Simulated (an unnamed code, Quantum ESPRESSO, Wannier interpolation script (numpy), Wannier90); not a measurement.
# Spin Hall response of ZnAg, part 2 of 2

How well does ZnAg turn a charge current into a spin current?

Quantum ESPRESSO and Wannier90; PBE, plane waves, spinors with spin–orbit coupling; Wannier interpolation.

So far. Step 2 (Self-consistent run): The run, held to time reversal, converged; its Fermi energy lies at 17.12 eV on this program's zero.

**7. Check of the interpolation**

Level of this step: PBE plane-wave DFT on spinors with spin-orbit coupling, PseudoDojo norm-conserving fully relativistic potentials; Wannier interpolation (Wannier90).

Before any sum the model is held against the path.

w.win

```
(the same file with)
geninterp = true
```

Command:

```console
$ OMP_NUM_THREADS=1 postw90.x w > geninterp.out
```

Log:

```text
[excerpt: banners, tables of k-points and intermediate centres left out]
                                    SYSTEM
                                    ------
                              Lattice Vectors (Ang)
                    a_1     3.156000   0.000000   0.000000
                    a_2     0.000000   3.156000   0.000000
                    a_3     0.000000   0.000000   3.156000
                   Unit Cell Volume:      31.43482  (Ang^3)
                        Reciprocal-Space Vectors (Ang^-1)
                    b_1     1.990870   0.000000   0.000000
                    b_2     0.000000   1.990870   0.000000
                    b_3     0.000000   0.000000   1.990870
 *----------------------------------------------------------------------------*
 |   Site       Fractional Coordinate          Cartesian Coordinate (Ang)     |
 +----------------------------------------------------------------------------+
 | zn   1   0.50000   0.50000   0.50000   |    1.57800   1.57800   1.57800    |
 | ag   1   0.00000   0.00000   0.00000   |    0.00000   0.00000   0.00000    |
 *----------------------------------------------------------------------------*
 *-------------------------------- POSTW90 -----------------------------------*
 |  Number of Wannier Functions               :                36             |
 |  Number of electrons per state             :                 1             |
 |  Scissor shift applied to conduction bands :             0.000             |
 |  Number of valence bands                   :       not defined             |
 |  Fermi energy (eV)                         :             0.000             |
 |  Output verbosity (1=low, 5=high)          :                 1             |
 |  Timing Level (1=low, 5=high)              :                 1             |
[... cut ...]
 |  Global interpolation k-points defined     :                 F             |
 *----------------------------------------------------------------------------*
 *----------------------------------------------------------------------------*
 *------------------------Generic Band Interpolation--------------------------*
 |  Compute Properties at given k-points      :                 T             |
 |  Calculate band gradients                  :                 F             |
 |  Write data into a single file             :                 T             |
 *----------------------------------------------------------------------------*
 *---------------------------------- K-MESH ----------------------------------*
 +----------------------------------------------------------------------------+
 |                    Distance to Nearest-Neighbour Shells                    |
 |                    ------------------------------------                    |
 |          Shell             Distance (Ang^-1)          Multiplicity         |
 |          -----             -----------------          ------------         |
 +----------------------------------------------------------------------------+
 | The b-vectors are chosen automatically                                     |
 | The following shells are used:                       1                     |
 +----------------------------------------------------------------------------+
 |                        Shell   # Nearest-Neighbours                        |
 |                        -----   --------------------                        |
 |                          1               6                                 |
 +----------------------------------------------------------------------------+
 | Completeness relation is fully satisfied [Eq. (B1), PRB 56, 12847 (1997)]  |
 +----------------------------------------------------------------------------+
 |                  b_k Vectors (Ang^-1) and Weights (Ang^2)                  |
 |                  ----------------------------------------                  |
 |            No.         b_k(x)      b_k(y)      b_k(z)        w_b           |
 |            ---        --------------------------------     --------        |
 +----------------------------------------------------------------------------+
 |                           b_k Directions (Ang^-1)                          |
 |                           -----------------------                          |
 |            No.           x           y           z                         |
 |            ---        --------------------------------                     |
 +----------------------------------------------------------------------------+
 Reading restart information from file w.chk :
 written on   at 19:45:01 ... done
 *---------------------------------------------------------------------------*
 |                      Generic Band Interpolation routines                  |
 *---------------------------------------------------------------------------*
 |                                All done.                                  |
 *---------------------------------------------------------------------------*
 *===========================================================================*
 *===========================================================================*
 All done: postw90 exiting
```

Wannier model against the run's bands. The electronic bands at the labelled points (eV, zero at the Fermi level; # counts the bands kept):

```tsv
point	#9	#10	#11	#12	#13	#14	#15	#16
Γ	-4.22	-4.22	5.58	5.58	6.04	6.04	6.04	6.04
halfway	-4.43	-4.43	0.69	0.69	7.73	7.73	8.07	8.07
X	-4.53	-4.53	-2.73	-2.73	11.64	11.64	11.94	11.94
halfway	-3.53	-3.53	-2.50	-2.50	5.34	5.34	6.50	6.50
M	-1.81	-1.81	-1.69	-1.69	1.27	1.27	2.10	2.10
halfway	-4.50	-4.50	1.39	1.39	2.42	2.42	9.32	9.32
Γ	-4.22	-4.22	5.58	5.58	6.04	6.04	6.04	6.04
halfway	-4.27	-4.27	2.84	2.84	2.94	2.94	3.40	3.40
R	1.55	1.55	3.69	3.69	4.14	4.14	4.14	4.14
halfway	-1.97	-1.97	-1.61	-1.61	4.91	4.91	7.56	7.56
X	-4.53	-4.53	-2.73	-2.73	11.64	11.64	11.94	11.94
```

The same for DFT:

```tsv
point	#9	#10	#11	#12	#13	#14	#15	#16
Γ	-4.22	-4.22	4.92	4.92	5.35	5.35	5.35	5.35
X	-4.53	-4.53	-2.73	-2.73	10.23	10.23	10.46	10.46
M	-1.81	-1.81	-1.69	-1.69	1.27	1.27	2.10	2.10
Γ	-4.22	-4.22	4.92	4.92	5.35	5.35	5.35	5.35
R	1.55	1.55	3.67	3.67	4.12	4.12	4.12	4.12
X	-4.53	-4.53	-2.73	-2.73	10.23	10.23	10.46	10.46
```

This step gave:

```yaml
miss_along_the_path_near_the_fermi_energy_r_m_s: 0.1145 eV
miss_along_the_path_near_the_fermi_energy_largest: 0.2662 eV
```

**8. Interpolation on dense meshes**

The spin Berry curvature peaks sharply where spin–orbit coupling splits states near the Fermi energy, so the sum is repeated on finer meshes, and a temperature smooths the occupation step.

A script takes Wannier90's subspace and gauge as they are, with no iterations of its own, and reads the exact spin matrices. Pairs of states closer than 0.02 eV are damped in the spin and orbital sums (the key broadening serves the optics alone). Meshes are rounded to multiples of the Wannier mesh, and the results are averaged over the point group, which imposes its zeros and equalities. The key l_leaves_out drops the listed p shells from the orbital operator. 

berry.in

```
seed = w
model = wannier90
reduce_mesh = true
fermi_energy = 17.12226
temperature = 100
threads = 2
electrons = 23
meshes = 24 24 24  52 52 52  80 80 80
outer_window = 7.33 54.35
frozen_window = 7.33 20.12
l_leaves_out = 2 5  # p shells of the metals
broadening = 0.2
```

Command:

```console
$ python berry.py berry.in
```

Log:

```text
Wannier interpolation of Berry-phase quantities

 bands 74, functions 36, k-points 64 (4 4 4), neighbours 6
 states in the outer window: 60 to 72; frozen: 22 to 28
 subspace: Omega_I = 22.7347 A^2 [...]; least singular value of the projections 2.74e-01; [...]; share on the trial orbitals 0.9656
 total spread 41.0292 A^2
   n      centre (A)                     spread (A^2)
   1    1.5780    1.5780    1.5780     1.6789
   2    1.5780    1.5780    1.5780     1.6789
   3    1.5780    1.5780    1.5780     1.6230
   4    1.5780    1.5780    1.5780     1.6230
   5    1.5780    1.5780    1.5780     1.6230
   6    1.5780    1.5780    1.5780     1.6230
[...]
sums are averaged over 96 operations of the point group (48 with time reversal)
 Fermi level of the model for 23 electrons at 100 K: 16.8932 eV (-229 meV from the typed one)
 model ready after 5 s

 anomalous Hall conductivity at the Fermi level (S/cm)
   mesh            T = 0: yz          zx          xy    |  T: yz          zx          xy       seconds   points summed
   24   24   24          0.0         0.0         0.0  |         0.0         0.0         0.0      15.6     13824
   52   52   52          0.0         0.0         0.0  |         0.0         0.0         0.0       6.2      5376
   80   80   80          0.0         0.0         0.0  |         0.0         0.0         0.0      20.7     18304
 mesh 24 24 24: spin Hall z:xy x:yz y:zx     -43.8     -43.8     -43.8; orbital     132.5     132.5     132.5; Nernst   0.000   0.000   0.000
 mesh 52 52 52: spin Hall z:xy x:yz y:zx     -37.1     -37.1     -37.1; orbital     152.4     152.4     152.4; Nernst   0.000   0.000   0.000
 mesh 80 80 80: spin Hall z:xy x:yz y:zx     -23.1     -23.1     -23.1; orbital     169.5     169.5     169.5; Nernst   0.000   0.000   0.000
 largest part removed by the averaging on the shifted mesh 24 24 24 (noise of model and mesh): ahc 0, shc 17, ohc 93

 at the Fermi level, T = 100 K: states below 23.002, density of states 0.502 /eV a cell
[...]
plasma energies xx yy zz (eV):    9.013    9.013    9.013
[...]
spin Hall conductivity ((hbar/e) S/cm); rows current, columns field
   x         0.0        0.0        0.0
             0.0        0.0      -23.1
             0.0       23.1        0.0
   y         0.0        0.0       23.1
             0.0        0.0        0.0
           -23.1        0.0        0.0
   z         0.0      -23.1        0.0
            23.1        0.0        0.0
             0.0        0.0        0.0
 orbital (atom-centred) Hall conductivity ((hbar/e) S/cm); rows current, columns field
   x         0.0        0.0        0.0
             0.0        0.0      169.5
             0.0     -169.5        0.0
   y         0.0        0.0     -169.5
             0.0        0.0        0.0
           169.5        0.0        0.0
   z         0.0      169.5        0.0
          -169.5        0.0        0.0
             0.0        0.0        0.0
[...]
done after 47 s
```

The job ended after 48 s (2 threads; peak memory 0.35 GiB; 93 s of CPU time).

The model misses the run's bands near the Fermi energy by more than 50 meV r.m.s. or 400 meV, so its sums are not taken as properties.

Read from the output:

| Quantity | Value |
| --- | --- |
| least singular value of the projections | 0.2735 |
| miss along the path near the Fermi energy, r.m.s. | 0.1145 eV |
| miss along the path near the Fermi energy, largest | 0.2662 eV |

**9. Spin Hall conductivity by postw90**

postw90 gives one component by its own formula, as a check of size and sign.

w.win

```
(the same file with)
berry = true
berry_task = shc
shc_method = qiao
berry_kmesh = 12 12 12
shc_alpha = 1
shc_beta = 2
shc_gamma = 3
kubo_adpt_smr = false
kubo_smr_fixed_en_width = 0.1
fermi_energy_min = 16.1223
fermi_energy_max = 18.1223
fermi_energy_step = 0.1
```

Command:

```console
$ OMP_NUM_THREADS=1 mpirun -n 2 postw90.x w > shc.out
```

Log:

```text
[excerpt: banners, tables of k-points and intermediate centres left out]
                                    SYSTEM
                                    ------
                              Lattice Vectors (Ang)
                    a_1     3.156000   0.000000   0.000000
                    a_2     0.000000   3.156000   0.000000
                    a_3     0.000000   0.000000   3.156000
                   Unit Cell Volume:      31.43482  (Ang^3)
                        Reciprocal-Space Vectors (Ang^-1)
                    b_1     1.990870   0.000000   0.000000
                    b_2     0.000000   1.990870   0.000000
                    b_3     0.000000   0.000000   1.990870
 *----------------------------------------------------------------------------*
 |   Site       Fractional Coordinate          Cartesian Coordinate (Ang)     |
 +----------------------------------------------------------------------------+
 | zn   1   0.50000   0.50000   0.50000   |    1.57800   1.57800   1.57800    |
 | ag   1   0.00000   0.00000   0.00000   |    0.00000   0.00000   0.00000    |
 *----------------------------------------------------------------------------*
 *-------------------------------- POSTW90 -----------------------------------*
 |  Number of Wannier Functions               :                36             |
 |  Number of electrons per state             :                 1             |
 |  Scissor shift applied to conduction bands :             0.000             |
 |  Number of valence bands                   :       not defined             |
 |  Fermi energy     :      21 steps from   16.122 to   18.122 eV             |
 |  Output verbosity (1=low, 5=high)          :                 1             |
 |  Timing Level (1=low, 5=high)              :                 1             |
[... cut ...]
 +----------------------------------------------------------------------------+
 | Completeness relation is fully satisfied [Eq. (B1), PRB 56, 12847 (1997)]  |
 +----------------------------------------------------------------------------+
 |                  b_k Vectors (Ang^-1) and Weights (Ang^2)                  |
 |                  ----------------------------------------                  |
 |            No.         b_k(x)      b_k(y)      b_k(z)        w_b           |
 |            ---        --------------------------------     --------        |
 +----------------------------------------------------------------------------+
 |                           b_k Directions (Ang^-1)                          |
 |                           -----------------------                          |
 |            No.           x           y           z                         |
 |            ---        --------------------------------                     |
 +----------------------------------------------------------------------------+
 Reading restart information from file w.chk :
 written on   at 19:45:01 ... done
 Reading overlaps from w.mmn in get_AA_R
 Reading spin matrices from w.spn in get_SS_R : Created
 Reading spin matrices from w.spn in get_SHC_R : Created
 Reading overlaps from w.mmn in get_SHC_R
 Properties calculated in module  b e r r y
   * Spin Hall Conductivity
     Qiao's SHC (Phys.Rev.B 98.214402)
     Fermi energy scan
 Calculation started
   k-points       wall      diff
 Interpolation grid: 12 12 12
 Using fixed smearing
       fixed smearing width    0.100 eV
 Output data files related to Spin Hall conductivity:
   * w-shc-fermiscan.dat
 All done: postw90 exiting
```

T = 0 K, mesh [12, 12, 12]. Table of spin Hall conductivity, z:xy by shift of the Fermi energy, zero at the Fermi energy typed for the model:

```tsv
shift of the Fermi energy (eV)	spin Hall conductivity, z:xy ((hbar/e) S/cm)
-1.000	30.3
-0.900	30.1
-0.800	29.2
-0.700	4.6
-0.600	28.9
-0.500	26.6
-0.400	-135
-0.300	-472
-0.200	22.3
-0.100	19.7
0.000	15.4
0.100	15.4
0.200	14.6
0.300	-100
0.400	-60.3
0.500	70.1
0.600	66.7
0.700	19.6
0.800	19.6
0.900	19.2
1.000	18.7
```

The scan is centred on the Fermi energy typed for the model. At zero temperature and on this coarse mesh it is a rough check.

**10. Outcome**

- Hall conductivities: none obtained

What this shows: No Hall value is taken from this chain: the model missed its limits, as told above.

[Logs and program files are shortened in this print: banners, set-up blocks, solver, clock and traceback lines can be left out without a mark of their own.]

[Logs are printed without paths, hosts, clocks, repeated set-up lines and the standing remarks that a program may print on its own settings, such as how far it seeks lower states.]

[Hosts, paths, dates, database ids (printed as entryN), source tags and the programs' standing remarks are cut or masked in the printed files.]

[Where a cell is said to come from a database of computed structures, the database is the Materials Project.]

[Lattice constants of own cells that a recipe calls measured were typed without a cited source.]

[This study's Quantum ESPRESSO runs used version 7.5.]
